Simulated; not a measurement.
# V_B (−2) in a 80-atom cell of MgB2C2 (Pnnm), part 2 of 2

Wanted: the geometry of V_B at charge −2 in MgB2C2 (Pnnm), and the states that it brings. We take a cell of 80 host atoms with 1 B taken out.

Plane-wave PAW DFT, PBEsol; relaxation and single points of a defect supercell at fixed charge in a uniform background.

So far: The structure; Relaxation, PBEsol.

## 3. Single point

Level of this step: plane-wave PAW DFT, PBEsol; single point of a charged defect supercell on the structure relaxed with PBEsol.

The relaxed structure is kept and the sampling changed to a 2×2×2 shifted mesh. This run also reports how far each state near the gap is spread, and the spin density at the nuclei.

The sampling is now a 2×2×2 shifted mesh.

Input file qm2_M1.point/input.yaml:

```yaml
crystal:
  checkpoint: "../qm2_M1.relax.run"
  host: checkpoint
total_charge: -2
basis:
  ecutwfc: 420
  xc_grid: 2
hamiltonian:
  xc: pbesol
kpoints:
  mp_grid: { grid: [2, 2, 2], shift: [0.5, 0.5, 0.5] }
magnetization:
  spin_polarized: true
  initial_magnetization: 1
  spin_locking: { lock_magnetization: hard }
scf:
  occupations: { method: fermi_dirac, width: 0.01 }
  max_iter: 60
output:
  forces: true
  eigenvalues: true
  charged_corrections:
    epsilon: [10.49, 6.47, 9.37]
    static_epsilon: [15.98, 10.31, 13.23]
    defect_position: [0.423087, 0.806538, 0.5]
  eigenstates: { localisation: true }
  populations: true
  efg: {}
checkpoint:
  read: "../qm2_M1.relax.run"
  write: "../qm2_M1.point.run"
  compress: false
  write_wavefunctions: false
  write_every: 100000
```

On the command line:

```bash
> dft run input.yaml --threads 4 --pin off --max-ram 6594MiB --backend cpu --events-out ev --progress --plain --runs-dir out
```

Numbers of over 12 decimals in the logs are rounded to 6 here.

The log of the run:

```text
[...]
crystal.checkpoint: the structure is that of <dir>, a `relax` run, at its step 9: its result, under pbesol at a charge of -2 e; 79 atoms read, 0 with a starting moment; crystal.structure_sha256 for this input is
[...]
Crystal: 79 atoms, lattice volume = 732.606 Å³
Basis set: ecut = 420 eV, 14317 PW (Γ), exchange–correlation on 120×120×150 points (8 copies of the dense FFT grid, shifted against one another)
Bands: 271, of which v1, the nominal top of the filled ones, is band 192 counted from 1 (191 counted from 0)
Symmetry: 1 space group operations
[...]
k-points: 4 of 8 (time reversal used)
[...]
Stability of the state it starts from, as read at its close in the collinear treatment: not read negative (Ritz values of 1 − χ₀K, real part plus size of imaginary part, from 1.1 to 1.8, by its mixing steps under no symmetry); [...]
Starting moments: Σ|m| = 1 μB on 79 of 79 sites; this step starts from the density that it was given
[...]
iter 1 solved again at ethr=3.89e-5 eV; its pass at ethr=3.10e-3 eV (dr2=1.49e-1 eV) is discarded
[...]
SCF iter   9: F=-43208.409340 eV  HF=-43208.409340 eV  |F-HF|=2.06e-9  |Δ(HF+E_count)|=   2.58e-8  Δρ=7.53e-7 (↑5.92e-7 ↓7.53e-7)  dr2=1.30e-8  dr2_m=4.48e-10  M=1.000 μB ∫|m|=1.094 μB  ethr=2.61e-11  ⟨swp⟩=11.1  Hψ=10555  notcnv=0
SCF 1 converged in 9 iterations: F = -43208.409340 eV  dr2 = 1.30e-8
[...]
SCF converged after 9 iterations
[...]
Magnetization: 1.0000 μB (192.0000 up, 191.0000 down)
Absolute magnetization: 1.0960 μB (∫|ρ↑−ρ↓|, with the PAW one-centre terms)
[...]
Per-site moments (μB) at R_I (Å): [(0.001687, 0.941106), (0.000249097, 0.944930), (0.000967746, 0.950998), [... 76 left out ...]
Free energy (F): -43208.409340 eV
[...]
Internal energy: -43208.409322 eV  (E = F + TS)
E sigma→0 (E₀):  -43208.409331 eV
Entropy (-TS):   -0.000018 eV (-0.000 meV/atom)
Fermi energy:    8.999463 (↑ 9.063138, ↓ 8.999463) eV
[...]
--- Forces (eV/Å), atoms counted from 1 ---
  atom   1  Mg    -0.04536477    -0.01540406     0.00491215
  atom   2  Mg     0.02396807    -0.04900038     0.02437657
  [... 19 atoms left out ...]
  atom  22  Mg    -0.02562243    -0.11025895     0.08467055
  [... 4 atoms left out ...]
  atom  27  B     -0.04758338    -0.14630550     0.07779485
  atom  28  B      0.04589268    -0.11173235    -0.07087429
  [... 5 atoms left out ...]
  atom  34  C     -0.05211759     0.04678006     0.07381013
  [... 7 atoms left out ...]
  atom  42  Mg    -0.02825039    -0.10843246    -0.08401063
  [... 1 atom left out ...]
  atom  44  Mg    -0.08129744     0.13451110     0.00119098
  [... 2 atoms left out ...]
  atom  47  B     -0.04752246    -0.14634515    -0.07911182
  atom  48  B      0.04415579    -0.11177850     0.07072520
  [... 4 atoms left out ...]
  atom  53  C     -0.05023736     0.04738224    -0.07345300
  [... 4 atoms left out ...]
  atom  58  C      0.04136748     0.00928194    -0.00051134
  [... 21 atoms left out ...]
  max |Σ_I F_I| component: 4.52e-5 eV/Å
--- PAW observables at the nuclei: V_zz in 10²¹ V/m², potentials from the cell's mean, atoms counted from 1 ---
  [... 42 lines on atoms farther from the defect left out ...]
  atom  22  Mg V_zz =    -1.690649   η = 0.7508   by run symmetry: allowed
            electrostatic potential = -1102.285165 V   contact ρ = 7763.174236 e/Å³   contact ρ_s (e/Å³): all electrons +0.032308, valence +0.032475
  [... 8 lines on atoms farther from the defect left out ...]
  atom  27  B  V_zz =    +2.646874   η = 0.3478   by run symmetry: allowed
[...]
atom  28  B  V_zz =    +2.912851   η = 0.2845   by run symmetry: allowed
[...]
atom  34  C  V_zz =    +1.933537   η = 0.8883   by run symmetry: allowed
[...]
atom  42  Mg V_zz =    -1.687005   η = 0.7549   by run symmetry: allowed
[...]
atom  44  Mg V_zz =    +2.287761   η = 0.2139   by run symmetry: allowed
[...]
atom  47  B  V_zz =    +2.648262   η = 0.3473   by run symmetry: allowed
[...]
atom  48  B  V_zz =    +2.913299   η = 0.2837   by run symmetry: allowed
[...]
atom  53  C  V_zz =    +1.935357   η = 0.8755   by run symmetry: allowed
[...]
atom  58  C  V_zz =    +3.497518   η = 0.2828   by run symmetry: allowed
[...]
F Makov-Payne    = n/a  (the rows are of the electrons' constant alone; dft place-levels tells what screens the charge)
[...]
--- Band table (eV; the first three rows and the last of 8) ---
[...]
[... further k-points left out ...]
--- Löwdin populations: 79 sites ---
  site symbol       q [e]    m [muB]
     0     Mg      8.3169     0.0009
     1     Mg      8.3140     0.0001
  [... 19 atoms left out ...]
    21     Mg      8.3674     0.0016
  [... 4 atoms left out ...]
    26      B      3.2008     0.0014
    27      B      3.1711    -0.0028
  [... 5 atoms left out ...]
    33      C      4.8488     0.3605
  [... 7 atoms left out ...]
    41     Mg      8.3675     0.0016
  [... 1 atom left out ...]
    43     Mg      8.3878    -0.0091
  [... 2 atoms left out ...]
    46      B      3.2004     0.0015
    47      B      3.1710    -0.0027
  [... 4 atoms left out ...]
    52      C      4.8503     0.3583
  [... 4 atoms left out ...]
    57      C      4.8598     0.0100
  [... 21 atoms left out ...]
  spilling = 0.005485 (of n_electrons = 383.000000)
```

Elapsed: 2.2 min, on 4 threads of Arm Neoverse V2, shared host; peak memory 4.1 GiB.

Under PBEsol at a 2×2×2 shifted mesh the largest force component on this structure is 0.28 eV/Å, so it isn't at rest in these settings.

States next to the filling edge at the first k-point, on the run's own zero (eigenstates.tsv). The participation number counts the atoms that a state is spread over, of 79; bands count from 0.

| spin | band | energy (eV) | occupation | participation | largest share on | share |
| --- | --- | --- | --- | --- | --- | --- |
| down | 185 | 7.109 | 1.00 | 42.6 | C53 | 0.06 |
| down | 186 | 7.314 | 1.00 | 32.6 | C58 | 0.12 |
| down | 187 | 7.378 | 1.00 | 34.5 | C35 | 0.05 |
| down | 188 | 7.500 | 1.00 | 32.7 | C57 | 0.08 |
| down | 189 | 7.716 | 1.00 | 28.6 | C58 | 0.13 |
| down | 190 | 8.485 | 1.00 | 13.7 | C58 | 0.22 |
| down | 191 | 9.085 | 0.00 | 14.2 | C34 | 0.17 |
| down | 192 | 9.358 | 0.00 | 50.4 | B9 | 0.05 |
| down | 193 | 9.624 | 0.00 | 48.3 | B70 | 0.07 |
| down | 194 | 9.671 | 0.00 | 44.7 | B6 | 0.06 |
| down | 195 | 9.829 | 0.00 | 46.3 | B12 | 0.06 |
| up | 186 | 7.270 | 1.00 | 42.2 | C58 | 0.06 |
| up | 187 | 7.352 | 1.00 | 40.1 | C58 | 0.06 |
| up | 188 | 7.414 | 1.00 | 38.8 | C57 | 0.06 |
| up | 189 | 7.692 | 1.00 | 28.3 | C58 | 0.14 |
| up | 190 | 8.342 | 1.00 | 11.9 | C58 | 0.26 |
| up | 191 | 8.649 | 1.00 | 9.7 | C53 | 0.22 |
| up | 192 | 9.338 | 0.00 | 53.7 | B11 | 0.04 |
| up | 193 | 9.585 | 0.00 | 52.0 | B70 | 0.05 |
| up | 194 | 9.661 | 0.00 | 42.5 | B31 | 0.05 |
| up | 195 | 9.781 | 0.00 | 57.8 | B66 | 0.04 |
| up | 196 | 9.841 | 0.00 | 46.5 | B12 | 0.07 |

Under PBEsol at the first k-point of a 2×2×2 shifted mesh, the highest filled state is spin up, spread over 10 of 79 atoms, and the lowest empty one, 0.44 eV above it, is spin down, spread over 14 of 79 atoms.

Valence electrons by atom (Löwdin), nearest atoms first, with the excess over far atoms of the same element, which can also hold differences between inequivalent host sites (the log counts sites from 0):

| atom | distance from the centre (Å) | electrons | excess |
| --- | --- | --- | --- |
| C34 | 1.74 | 4.849 | 0.199 |
| C53 | 1.76 | 4.850 | 0.200 |
| C58 | 1.92 | 4.860 | 0.210 |
| Mg44 | 2.02 | 8.388 | 0.071 |
| Mg22 | 2.24 | 8.367 | 0.051 |
| Mg42 | 2.25 | 8.368 | 0.051 |
| B28 | 2.69 | 3.171 | 0.006 |
| B48 | 2.70 | 3.171 | 0.006 |

The largest moments in the atoms' spheres: C34 0.15, C53 0.14, C14 0.02, C73 0.02, C40 0.02, C79 0.02 μB.

Isotropic hyperfine couplings from the contact spin densities (Fermi contact term with core polarisation, no dipolar part), the largest:

| atom | isotope | distance from the centre (Å) | contact spin density (e/Å³) | A (MHz) |
| --- | --- | --- | --- | --- |
| C34 | 13C | 1.74 | 0.448 | 74.6 |
| C53 | 13C | 1.76 | 0.445 | 74.2 |
| C40 | 13C | 4.17 | 0.112 | 18.7 |
| C79 | 13C | 4.18 | 0.111 | 18.5 |
| C14 | 13C | 4.23 | 0.0944 | 15.7 |
| C73 | 13C | 4.26 | 0.0939 | 15.6 |
| Mg44 | 25Mg | 2.02 | -0.171 | 6.9 |
| C78 | 13C | 3.21 | 0.0283 | 4.7 |
| C39 | 13C | 3.19 | 0.0283 | 4.7 |
| B9 | 11B | 5.52 | 0.0170 | 3.6 |

From the caveats of place-levels on the PBEsol run of this state at a 2×2×2 shifted mesh, each cut to its opening words:

- charge −2 (1 μB): how wide its charge is, is not read beside other atoms or cores, and a band state would take no correction
- charge −2 (1 μB): the host's ions (past the first shell or, of a walk that freed a part, those that it held) aren't shown at rest: they stand up to 0.494 Å off their sites, 3.67 [...]
- charge −2 (1 μB): its sublattices stand up to 0.0374 Å off the host's, which by the two runs' forces adds about +0.04 eV to its energy against the host's, and moves the band [...]
- charge −2 (1 μB): its displacements don't fall off away from the defect: farther atoms stand 0.022 Å off the host's places

## 4. Outcome

```
charge                                                                 : −2
total moment                                                           : 1.00 μB, locked in the input
energy gained in the first finished relaxation of this state as set up : 7.11 eV, from the randomly displaced start
largest displacement from the ideal sites                              : 0.49 Å
atoms nearest to the centre                                            : C 1.74, C 1.76, C 1.92, Mg 2.02, Mg 2.24, Mg 2.25 Å
highest filled state at the first k-point                              : spin up, spread over 10 of 79 atoms
lowest empty state at the first k-point                                : 0.44 eV above it, spin down, spread over 14 of 79 atoms
```

**Reading.** At charge −2 the cell relaxes by 7.11 eV from its start (a figure that depends in part on that start) in its first finished relaxation; after the last one (PBEsol) atoms stand up to 0.49 Å from the ideal sites; at the first k-point the highest filled state is spread over 10 of 79 atoms and the lowest empty one lies 0.44 eV above it. place-levels (PBEsol) holds charge −2 at 1 μB, and puts (−1/−2) at 1.74 eV (no change of the lowest state) and (−2/−3) at 0.98 eV (no change of the lowest state) above the valence top, with a gap of 1.27 eV. The energy fell by 7.107 eV from the randomly displaced start; against the sites as typed, Mg44 ends farthest off, by 0.49 Å, once the mean shift is taken out. What this leaves open: the images are only 8.5 Å apart; PBEsol makes the gap too small and tends to spread out bound carriers; force components of up to 0.28 eV/Å remain in a run at the final settings.

[Logs are printed without paths, hosts, clocks, repeated set-up lines and the standing remarks that a program may print on its own settings, such as how far it seeks lower states.]

[Hosts, paths, dates, database ids (printed as entryN), source tags and the programs' standing remarks are cut or masked in the printed files.]

[A defect's name tells the site on which it was built; relaxed atoms can leave that site.]

[For some hosts the program warned that the k-mesh of the response run may be too coarse for force constants and the static dielectric constant; such warnings are not shown here.]
